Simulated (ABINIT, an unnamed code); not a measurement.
# Calcium (Fm-3m): electron-phonon coupling, part 3 of 6

How strong is the electron-phonon coupling in Calcium (Fm-3m)?

ABINIT 10.8.3; DFT PBE, scalar-relativistic, plane waves, PseudoDojo norm-conserving pseudopotentials.

So far. Step 3 (Relaxation): The volume changes by -3.2 % in this run and stands -3.2 % from the first cell. Step 4 (Ground state): The cell stands at -0.37 GPa: the relaxation ran with a smoothed and higher cutoff, and the difference is a stress of the finite basis. The relaxed cell has a = 5.528 Å (conventional setting).

### 7. Dispersion

anaddb transforms the dynamical matrices to force constants and back along the path; points of the mesh come back as solved, but for the sum rule and, in polar crystals, the LO-TO term at Γ; the rest is interpolation.

Contents of anaddb.abi:

```
ddb_filepath "all_DDB"
output_file "anaddb.abo"
outdata_prefix "anaddb"
ifcflag 1
ngqpt 4 4 4
nqshft 1
q1shft 0.0 0.0 0.0
asr 1
chneut 0
dipdip 0
dipquad 0
quadquad 0
enunit 0
eivec 0
nph1l 62
qph1l 
    0.0 0.0 0.0 1.0
    0.05 0.0 0.05 1.0
    0.1 0.0 0.1 1.0
    0.15 0.0 0.15 1.0
    0.2 0.0 0.2 1.0
    0.25 0.0 0.25 1.0
    0.3 0.0 0.3 1.0
    0.35 0.0 0.35 1.0
    0.4 0.0 0.4 1.0
    0.45 0.0 0.45 1.0
    0.5 0.0 0.5 1.0
    0.5125 0.025 0.5125 1.0
    0.525 0.05 0.525 1.0
    0.5375 0.075 0.5375 1.0
    0.55 0.1 0.55 1.0
    0.5625 0.125 0.5625 1.0
    0.575 0.15 0.575 1.0
    0.5875 0.175 0.5875 1.0
    0.6 0.2 0.6 1.0
    0.6125 0.225 0.6125 1.0
    0.625 0.25 0.625 1.0
    0.375 0.375 0.75 1.0
    0.3375 0.3375 0.675 1.0
    0.3 0.3 0.6 1.0
    0.2625 0.2625 0.525 1.0
    0.225 0.225 0.45 1.0
    0.1875 0.1875 0.375 1.0
    0.15 0.15 0.3 1.0
    0.1125 0.1125 0.225 1.0
    0.075 0.075 0.15 1.0
    0.0375 0.0375 0.075 1.0
    0.0 0.0 0.0 1.0
    0.05 0.05 0.05 1.0
    0.1 0.1 0.1 1.0
    0.15 0.15 0.15 1.0
    0.2 0.2 0.2 1.0
    0.25 0.25 0.25 1.0
    0.3 0.3 0.3 1.0
    0.35 0.35 0.35 1.0
    0.4 0.4 0.4 1.0
    0.45 0.45 0.45 1.0
    0.5 0.5 0.5 1.0
    0.5 0.475 0.525 1.0
    0.5 0.45 0.55 1.0
    0.5 0.425 0.575 1.0
    0.5 0.4 0.6 1.0
    0.5 0.375 0.625 1.0
    0.5 0.35 0.65 1.0
    0.5 0.325 0.675 1.0
    0.5 0.3 0.7 1.0
    0.5 0.275 0.725 1.0
    0.5 0.25 0.75 1.0
    0.5 0.225 0.725 1.0
    0.5 0.2 0.7 1.0
    0.5 0.175 0.675 1.0
    0.5 0.15 0.65 1.0
    0.5 0.125 0.625 1.0
    0.5 0.1 0.6 1.0
    0.5 0.075 0.575 1.0
    0.5 0.05 0.55 1.0
    0.5 0.025 0.525 1.0
    0.5 0.0 0.5 1.0
```

Contents of mrgddb.in:

```
all_DDB
merged
8
dfpt_gammao_DDB
dfpt_qo_DS1_DDB
dfpt_qo_DS2_DDB
dfpt_qo_DS3_DDB
dfpt_qo_DS4_DDB
dfpt_qo_DS5_DDB
dfpt_qo_DS6_DDB
dfpt_qo_DS7_DDB
```

Launch:

```
mrgddb < mrgddb.in > mrgddb.log
OMP_NUM_THREADS=1 anaddb anaddb.abi > anaddb.log
```

Numbers of over 12 decimals in the logs are rounded to 6 here.

anaddb.abo, the main output file:

```text
[banners, grids, parts of the stress and lines that vanish by symmetry left out]
-outvars_anaddb: echo values of input variables ----------------------

 Flags :
[...]
Phonon wavevector (reduced coordinates) :  0.00000  0.00000  0.00000
 Phonon energies in Hartree :
[...]
Phonon frequencies in cm-1    :
-  0.000000E+00  0.000000E+00  0.000000E+00
[...]
Phonon wavevector (reduced coordinates) :  0.05000  0.00000  0.05000
 Phonon energies in Hartree :
[...]
Phonon frequencies in cm-1    :
-  1.975057E+01  1.975057E+01  2.263500E+01
[...]
Phonon wavevector (reduced coordinates) :  0.10000  0.00000  0.10000
 Phonon energies in Hartree :
[...]
Phonon frequencies in cm-1    :
-  3.902452E+01  3.902452E+01  4.527804E+01
[...]
Phonon wavevector (reduced coordinates) :  0.15000  0.00000  0.15000
 Phonon energies in Hartree :
[...]
Phonon frequencies in cm-1    :
-  5.739754E+01  5.739754E+01  6.778061E+01
[...]
Phonon wavevector (reduced coordinates) :  0.20000  0.00000  0.20000
 Phonon energies in Hartree :
[...]
Phonon frequencies in cm-1    :
-  7.448410E+01  7.448410E+01  8.971705E+01
  Phonon wavevector (reduced coordinates) :  0.25000  0.00000  0.25000
 Phonon energies in Hartree :
[...]
Phonon frequencies in cm-1    :
-  8.987420E+01  8.987420E+01  1.103553E+02
  Phonon wavevector (reduced coordinates) :  0.30000  0.00000  0.30000
 Phonon energies in Hartree :
[...]
Phonon frequencies in cm-1    :
-  1.031058E+02  1.031058E+02  1.287576E+02
  Phonon wavevector (reduced coordinates) :  0.35000  0.00000  0.35000
 Phonon energies in Hartree :
[...]
Phonon frequencies in cm-1    :
-  1.137287E+02  1.137287E+02  1.439811E+02
  Phonon wavevector (reduced coordinates) :  0.40000  0.00000  0.40000
 Phonon energies in Hartree :
[...]
Phonon frequencies in cm-1    :
-  1.214179E+02  1.214179E+02  1.552772E+02
  Phonon wavevector (reduced coordinates) :  0.45000  0.00000  0.45000
 Phonon energies in Hartree :
[...]
Phonon frequencies in cm-1    :
-  1.260327E+02  1.260327E+02  1.621880E+02
  Phonon wavevector (reduced coordinates) :  0.50000  0.00000  0.50000
 Phonon energies in Hartree :
[...]
Phonon frequencies in cm-1    :
-  1.275655E+02  1.275655E+02  1.645086E+02
  Phonon wavevector (reduced coordinates) :  0.51250  0.02500  0.51250
 Phonon energies in Hartree :
[...]
Phonon frequencies in cm-1    :
-  1.274001E+02  1.276265E+02  1.644140E+02
  Phonon wavevector (reduced coordinates) :  0.52500  0.05000  0.52500
 Phonon energies in Hartree :
[...]
Phonon frequencies in cm-1    :
-  1.269049E+02  1.278092E+02  1.641293E+02
  Phonon wavevector (reduced coordinates) :  0.53750  0.07500  0.53750
 Phonon energies in Hartree :
[...]
Phonon frequencies in cm-1    :
-  1.260837E+02  1.281136E+02  1.636520E+02
[...]
Phonon wavevector (reduced coordinates) :  0.50000  0.17500  0.67500
 Phonon energies in Hartree :
[...]
Phonon frequencies in cm-1    :
-  1.120070E+02  1.381335E+02  1.553192E+02
  Phonon wavevector (reduced coordinates) :  0.50000  0.15000  0.65000
 Phonon energies in Hartree :
[...]
Phonon frequencies in cm-1    :
-  1.149203E+02  1.355446E+02  1.576989E+02
  Phonon wavevector (reduced coordinates) :  0.50000  0.12500  0.62500
 Phonon energies in Hartree :
[...]
Phonon frequencies in cm-1    :
-  1.180516E+02  1.332355E+02  1.597601E+02
  Phonon wavevector (reduced coordinates) :  0.50000  0.10000  0.60000
 Phonon energies in Hartree :
[...]
Phonon frequencies in cm-1    :
-  1.210875E+02  1.312634E+02  1.614670E+02
  Phonon wavevector (reduced coordinates) :  0.50000  0.07500  0.57500
 Phonon energies in Hartree :
[...]
Phonon frequencies in cm-1    :
-  1.237503E+02  1.296765E+02  1.627997E+02
  Phonon wavevector (reduced coordinates) :  0.50000  0.05000  0.55000
 Phonon energies in Hartree :
[...]
Phonon frequencies in cm-1    :
-  1.258154E+02  1.285138E+02  1.637506E+02
  Phonon wavevector (reduced coordinates) :  0.50000  0.02500  0.52500
 Phonon energies in Hartree :
[...]
Phonon frequencies in cm-1    :
-  1.271198E+02  1.278041E+02  1.643194E+02
  Phonon wavevector (reduced coordinates) :  0.50000  0.00000  0.50000
 Phonon energies in Hartree :
[...]
Phonon frequencies in cm-1    :
-  1.275655E+02  1.275655E+02  1.645086E+02
-
```

Numbers from this step:

* lowest frequency on the path: 0 cm⁻¹

Anaddb. Phonon branches along the path, in cm⁻¹:

```csv
point,branch 1,branch 2,branch 3
Γ,0,0,0
halfway,90,90,110
X,128,128,164
halfway,124,129,162
U,112,133,154
jump to K,112,133,154
halfway,52,97,121
Γ,0,0,0
halfway,53,53,115
L,76,76,152
halfway,93,118,151
W,108,147,147
halfway,118,133,160
X,128,128,164
```

The phonon branches as a text plot (rows in cm⁻¹):

```
    161 |           *****                                    ****
    154 |         **     **                     ******      *
    147 |        *         *                   *      ******
    141 |                   *                 *            **
    134 |               **** ***                        *    **
    127 |       *   ****     **              *         *       **
    120 |         **    *       *                     *       *
    113 |      * *       **    *            *               **
    106 |       *                *                   *   ***
     99 |                  *    *          *           **
     93 |    ***            *                       * *
     86 |                         **               ***
     79 |                    **  *        *      ***
     72 |    **                                **
     65 |   *                  *              *
     58 |   *                     ***        *
     51 |                       *        *  *
     45 |  *                        *      *
     38 |  *                     *
     31 |                         ** *    *
     24 | *                          *  **
     17 | *                         *
     10 |                            *  *
      3 |*                            **
         Γ           X  U|K            Γ         L        W     X
```

All branches are real along the path.

### 8. Density of states

Sums over the zone need many more wavevectors than were solved, so the interpolation is sampled on a dense mesh.

Contents of anaddb.abi:

```
ddb_filepath "all_DDB"
output_file "anaddb.abo"
outdata_prefix "anaddb"
ifcflag 1
ngqpt 4 4 4
nqshft 1
q1shft 0.0 0.0 0.0
asr 1
chneut 0
dipdip 0
dipquad 0
quadquad 0
prtdos 2
ng2qpt 14 14 14
dosdeltae 4.5563e-06
ntemper 11
temperinc 100.0
tempermin 0.0
```

Launch:

```
OMP_NUM_THREADS=1 anaddb anaddb.abi > anaddb.log
```

anaddb.abo, the main output file:

```text
[banners, grids, parts of the stress and lines that vanish by symmetry left out]
-outvars_anaddb: echo values of input variables ----------------------

 Flags :
     ifcflag         1
 Miscellaneous information :
         asr         1
      chneut         0
 Interatomic Force Constants Inputs :
      dipdip         0
     dipquad         0
    quadquad         0
      ifcana         0
      ifcout         0
 Description of grid 1 :
        brav         1
       ngqpt         4         4         4
      nqshft         1
      q1shft
                     0.00000000E+00  0.00000000E+00  0.00000000E+00
 Phonon DOS information :
   dosdeltae  4.55630000E-06
    dossmear  4.55633525E-06
 Description of grid 2 (Fourier interp. or BZ sampling):
      ng2qpt        14        14        14
      ngrids         4
      q2shft         0.00000000E+00  0.00000000E+00  0.00000000E+00

================================================================================

 read the DDB information and perform some checks

  ==== Info on the Cryst% object ====
 Real(R)+Recip(G) space primitive vectors, cartesian coordinates (Bohr,Bohr^-1):
 R(1)=  0.0000000  5.2229471  5.2229471  G(1)= -0.0957314  0.0957314  0.0957314
 R(2)=  5.2229471  0.0000000  5.2229471  G(2)=  0.0957314 -0.0957314  0.0957314
 R(3)=  5.2229471  5.2229471  0.0000000  G(3)=  0.0957314  0.0957314 -0.0957314
 Unit cell volume ucvol=  2.8495539E+02 bohr^3
 Angles (23,13,12)=  6.00000000E+01  6.00000000E+01  6.00000000E+01 degrees
 Time-reversal symmetry is present
 Reduced atomic positions [iatom, xred, symbol]:
    1)    0.0000000  0.0000000  0.0000000  Ca

 DDB file with 8 blocks has been read.

================================================================================

 Calculation of the interatomic forces

       Homogeneous q point set in the B.Z.
 Grid q points  :       64
  1)   0.00000000E+00  0.00000000E+00  0.00000000E+00
  2)   2.50000000E-01  0.00000000E+00  0.00000000E+00
  3)   5.00000000E-01  0.00000000E+00  0.00000000E+00
  4)  -2.50000000E-01  0.00000000E+00  0.00000000E+00
  5)   0.00000000E+00  2.50000000E-01  0.00000000E+00
  6)   2.50000000E-01  2.50000000E-01  0.00000000E+00
  7)   5.00000000E-01  2.50000000E-01  0.00000000E+00
  8)  -2.50000000E-01  2.50000000E-01  0.00000000E+00
  9)   0.00000000E+00  5.00000000E-01  0.00000000E+00
 10)   2.50000000E-01  5.00000000E-01  0.00000000E+00
 11)   5.00000000E-01  5.00000000E-01  0.00000000E+00
 12)  -2.50000000E-01  5.00000000E-01  0.00000000E+00
 13)   0.00000000E+00 -2.50000000E-01  0.00000000E+00
 14)   2.50000000E-01 -2.50000000E-01  0.00000000E+00
[...]
58)   2.50000000E-01  5.00000000E-01 -2.50000000E-01
 59)   5.00000000E-01  5.00000000E-01 -2.50000000E-01
 60)  -2.50000000E-01  5.00000000E-01 -2.50000000E-01
 61)   0.00000000E+00 -2.50000000E-01 -2.50000000E-01
 62)   2.50000000E-01 -2.50000000E-01 -2.50000000E-01
 63)   5.00000000E-01 -2.50000000E-01 -2.50000000E-01
 64)  -2.50000000E-01 -2.50000000E-01 -2.50000000E-01

 The interatomic forces have been obtained

================================================================================

 Calculation of phonon density of states

 Average speed of sound partial sums:     0.1397801021E-02 (at units)
-                                   =           3.0580 [km/s]

 Debye frequency from partial sums:     0.8279486181E-03 (Ha)
-                                 =     0.5447640210E+01 (THz)
-Debye temperature from partial sums:     0.2614454954E+03 (K)

 Average speed of sound:     0.1373783681E-02 (at units)
-                      =           3.0054 [km/s]

 Debye frequency from DOS:     0.8137226139E-03 (Ha)
-                        =     0.5354037598E+01 (THz)
-Debye temperature from DOS:     0.2569532786E+03 (K)

-
```

Read from the output:

```yaml
share_of_modes_beyond_3i_cm_minus1_on_the_dense_interpolated_mesh: 0
zero_point_energy_per_atom: 20.7 meV
heat_capacity_at_300_k: 24.32 J/(mol atoms K)
vibrational_entropy_at_300_k: 42.10 J/(mol atoms K)
```

The phonon density of states has structure finer than the step of the table below, so its rows give means over 5 cm⁻¹, whole bins alone (the curve runs from -30 to 195 cm⁻¹). Peaks (cm⁻¹: height): 106.0: 0.0376, 150.0: 0.0805.

Tetrahedra. Table of phonon density of states by wavenumber; means over each step:

```csv
wavenumber (cm⁻¹),phonon density of states (1/cm⁻¹/cell)
0,5.0e-7
5,3.0e-5
10,1.1e-4
15,2.9e-4
20,8.4e-4
25,0.00136
30,0.00219
35,0.00315
40,0.00391
45,0.00514
50,0.00613
55,0.00760
60,0.00965
65,0.0117
70,0.0147
75,0.0196
80,0.0253
85,0.0271
90,0.0292
95,0.0310
100,0.0335
105,0.0357
110,0.0322
115,0.0288
120,0.0282
125,0.0293
130,0.0330
135,0.0293
140,0.0258
145,0.0345
150,0.0639
155,0.0186
160,0.00854
165,5.7e-4
170,0
```

Harmonic thermodynamic functions per atom, summed over the density of states scaled to three modes an atom; melting is ignored. Thermodynamic functions:

```
T (K)  F_vib (meV/atom)  S (J/mol-atom/K)  C_V (J/mol-atom/K)
    0              20.7                 0                   0
   50             19.83             5.756               11.65
  100             13.84             17.02               20.06
  200            -12.47             32.37               23.57
  300            -51.37              42.1               24.32
  400            -98.82             49.14               24.59
  500            -152.7             54.64               24.72
  600            -211.7             59.15               24.79
  700            -275.1             62.98               24.83
  800            -342.1             66.29               24.85
  900            -412.4             69.22               24.87
 1000            -485.5             71.84               24.89
```

At 300 K the heat capacity has reached 97 % of the Dulong-Petit value.

### 9. Levels on a dense mesh

The coupling is a sum over pairs of states at the Fermi level and needs a much denser mesh than the density does.

Contents of nscf.abi:

```
# bands on a dense mesh
iscf -2
getden_filepath "gso_DEN"
tolwfr 1.0d-16
nbdbuf 2
prtwf 1

# basis, mesh and filling
ecut 28.0
ngkpt 16 16 16
nshiftk 1
shiftk 0.0 0.0 0.0
istwfk *1
occopt 7
tsmear 0.01
nband 11
nstep 100
diemac 1000000.0
prtebands 0
prtgsr 0

# cell and atoms
acell 3*1.0 Angstrom
rprim 
    0.0 2.76386458 2.76386458
    2.76386458 0.0 2.76386458
    2.76386458 2.76386458 0.0
ntypat 1
znucl 20
natom 1
typat 1
xred 
    0.0 0.0 0.0
pp_dirpath "./pseudo"
pseudos "Ca.upf"
```

Launch:

```
OMP_NUM_THREADS=1 mpirun -n 4 abinit nscf.abi > nscf.log
```

nscf.abo, the main output file:

```text
[banners, grids, parts of the stress and lines that vanish by symmetry left out]
- input  file    -> nscf.abi
- output file    -> nscf.abo
- root for input  files -> nscfi
[...]
Symmetries : space group Fm -3 m (#225); Bravais cF (face-center cubic)
[...]
mpw =        2044          nfft =       46656          nkpt =         145
[...]
== DATASET  1 ==================================================================
[...]
cutoff_energies: {ecut:  28.0, pawecutdg:  -1.0, }
[...]
-outvars: echo values of variables after computation
            acell      1.8897261259E+00  1.8897261259E+00  1.8897261259E+00 Bohr
================================================================================
```

(Part 3 of 6 ends here.)

[Host names and launcher messages were left out of these logs when they were recorded.]

[Logs are printed without paths, hosts, clocks, repeated set-up lines and the standing remarks that a program may print on its own settings, such as how far it seeks lower states.]

[Hosts, paths, dates, database ids (printed as entryN), source tags and the programs' standing remarks are cut or masked in the printed files.]
